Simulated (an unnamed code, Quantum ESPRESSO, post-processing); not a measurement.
# Al(100) under a row of overlayers, part 2 of 2

Wanted: work-function changes of Al(100) along a row of adsorbates.

Quantum ESPRESSO 7.5; plane-wave DFT, PBEsol, GBRV ultrasoft pseudopotentials; geometry by the unnamed code with PAW datasets.

So far. Step 10 (Projected density of states, P overlayer): The atomic orbitals miss 1.6 % of the occupied states; for empty states the projections can miss much more. Step 11 (Relaxation with the unnamed code, As overlayer): The relaxation lowers the energy by 152 meV an atom. Held were the atoms numbered 1, 2 and 3; the forces quoted are those on the free ones.

## 12. Self-consistent run, As overlayer

Level of this step: plane-wave DFT, PBEsol, GBRV ultrasoft pseudopotentials (Quantum ESPRESSO 7.5).

Contents of As.esm.in:

```
&control
  prefix = 'As.esm'
  outdir = './out'
  pseudo_dir = './pseudo'
  calculation = 'scf'
  tprnfor = .true.
/
&system
  ibrav = 0
  nat = 6
  ntyp = 2
  ecutwfc = 40
  ecutrho = 200
  occupations = 'smearing'
  smearing = 'mv'
  degauss = 0.02
  assume_isolated = 'esm'
  esm_bc = 'bc1'
/
&electrons
  conv_thr = 1e-07
  mixing_beta = 0.4
  electron_maxstep = 120
  mixing_mode = 'local-TF'
/
ATOMIC_SPECIES
  Al  26.9815  al_pbesol_v1.uspp.F.UPF
  As  74.9216  as_pbesol_v1.uspp.F.UPF
CELL_PARAMETERS angstrom
  2.86378246380000 0.00000000000000 0.00000000000000
  0.00000000000000 2.86378246380000 0.00000000000000
  0.00000000000000 0.00000000000000 27.10000000000000
ATOMIC_POSITIONS crystal
  Al  0.000000000000 0.000000000000 -0.184278436554
  Al  0.500000000000 0.500000000000 -0.109555189254
  Al  0.000000000000 0.000000000000 -0.034831942054
  Al  0.500000000000 0.500000000000 0.039204243089
  Al  -0.000000000000 0.000000000000 0.112279470767
  As  0.500000000000 0.500000000000 0.184278436554
K_POINTS automatic
  8 8 1 0 0 0
```

Launch:

```console
OMP_NUM_THREADS=1 mpirun -n 2 pw.x -nk 2 -in As.esm.in > As.esm.out
```

Hardware: 2 MPI ranks of Intel Xeon 6975P-C (Granite Rapids), shared host.

Numbers from this step:

* free energy: -996.4099 eV
* Fermi energy: -4.377 eV
* vacuum line at the lower end of the cell, over the Fermi level: 4.297 eV
* vacuum line at the upper end of the cell, over the Fermi level: 4.457 eV

The potential energy, planar mean oscillates, so the rows of the table below give means over windows of 2.03 Å about each position, cut where the curve ends. Its maxima inside the range that stand out by 2 % of the span (Å: eV): -4.0: -2.00, -1.9: -1.91, 0.1: -2.16, 2.0: -2.23, 4.0: -2.83, 5.0: 33.9. Its minima: -5.0: -11.5, -2.9: -11.6, -0.9: -11.5, 1.0: -11.7, 3.0: -12.0, 4.3: -4.43, 5.7: -2.46.

Electrostatic potential energy of an electron; zero at the Fermi level. Table of potential energy, planar mean by z; means over each step:

z (Å), potential energy, planar mean (eV) and a bar from the least value:
```
   -12.54        4.3 ####################
   -10.51        4.3 ####################
    -8.48        4.3 ###################
    -6.45        1.6 ###############
    -4.42       -6.6 #
    -2.39       -6.6 #
    -0.36       -6.7 
     1.67       -6.9 
     3.70       -4.7 ####
     5.73       10.3 ##############################
     7.76        4.4 ####################
     9.79        4.5 ####################
    11.82        4.5 ####################
```

The covered face stands at 4.46 eV against 4.25 eV when clean.

Inside the slab this potential holds the local part of the pseudopotentials, which can be repulsive at the nuclei; only its value in the vacuum has a meaning of its own.

## 13. Projected density of states, As overlayer

Contents of As.pdos.in:

```
&projwfc
  prefix = 'As.esm'
  outdir = './out'
  filpdos = 'As.pdos'
  Emin = -12.377
  Emax = -0.377
  DeltaE = 0.1
  ngauss = 0
  degauss = 0.01
/
```

Launch:

```console
OMP_NUM_THREADS=1 mpirun -n 2 projwfc.x -in As.pdos.in > As.pdos.out
```

This step gave:

```
spilling of the projection : 0.0139
```

Projected DOS an atom over height of the atomic layer and energy from the Fermi level. Columns are the atomic layers from the bottom up.

Ten even steps from '_' (0.04 states/eV) to '@' (0.87 states/eV), each cell a mean:
```
==::::..++++
++----::====
**++==++**##
++--::--::++
++--==--..++
::--++--::==
%%--++==--++
++--------**
==--::--..**
====--==--@@
====--==--++
--::==::::==
====**==--++
----::----**
__________..
++**++++**@@
............
--==++----==
..::......__
......::::::
::--::--::..
........____
```
Columns: height of the atomic layer (Å) from -4.99 to 4.99; rows upwards: energy from the Fermi level (eV) from -8.00 to 1.40.

The atomic orbitals miss 1.4 % of the occupied states; for empty states the projections can miss much more.

## 14. The series side by side

Against the clean face, with Pauling's electronegativity for orientation:

| overlayer | electronegativity | height over the top plane (Å) | change of work function (eV) | step from the unnamed code's dipole (eV) |
| --- | --- | --- | --- | --- |
| N | 3.04 | 0.09 | -1.04 | -1.29 |
| P | 2.19 | 1.62 | +0.80 | +0.74 |
| As | 2.18 | 1.95 | +0.21 | +0.14 |

All levels:

| level | covered face (eV) | bare face (eV) | unnamed code, covered face (eV) | dipole by the unnamed code (e Å) |
| --- | --- | --- | --- | --- |
| clean | 4.245 | 4.246 | 4.221 | 7.91e-5 |
| N | 3.207 | 4.481 | 3.09 | 0.05869 |
| P | 5.05 | 4.314 | 5.001 | -0.03355 |
| As | 4.457 | 4.297 | 4.377 | -0.006307 |

## 15. A check by hand

Under N the faces differ by -1.27 eV. By the Helmholtz relation p = −Δφ A/180.95 = +0.0577 e Å a cell, or +0.28 D; the unnamed code's dipole is +0.0587 e Å.

## 16. Outcome

```json
{"work function of the clean face": "4.25 eV", "change under N": "-1.04 eV", "change under P": "+0.80 eV", "change under As": "+0.21 eV"}
```

What this shows: On a clean face of 4.25 eV the changes run from -1.04 eV (N) to +0.80 eV (P) (PBEsol, GBRV ultrasoft). Electronegativity alone doesn't order the changes: height, charge transfer and the push-back of the metal's own spill-out all enter the dipole. Of 4 overlayers planned, 3 are shown; the others were not run or did not converge. N lowers the work function although electronegative. The bare face moves by 0.24 eV over the row; it should not move at all, so the changes above are uncertain by about as much. Full 1×1 monolayers on one site are model structures; at this coverage neighbours depolarise each other, and real layers may take other sites or reconstruct. The upper layers were relaxed under PBE at the tabulated lattice constant.

Calculation against experiment:

| quantity | measured | PBEsol, GBRV ultrasoft, clean |
| --- | --- | --- |
| work function (clean (100) face) (eV) | 4.32 | 4.25 (-0.07 eV) |

Measured values from arxiv:1702.08515 (2017).

**Verdict.** The work function is off by -0.07 eV: good agreement. The grades are ours: good and fair within 3 and 7 % for the work function. Other measurements of the same face can differ from the value quoted by 0.1 to 0.2 eV.

[Logs are printed without paths, hosts, clocks, repeated set-up lines and the standing remarks that a program may print on its own settings, such as how far it seeks lower states.]

[Hosts, paths, dates, database ids (printed as entryN), source tags and the programs' standing remarks are cut or masked in the printed files.]

[Maps of the electrostatic potential energy from the unnamed code leave out the sawtooth potential of an applied field or a dipole correction, so their vacuum need not be flat; planar profiles and work functions include it.]
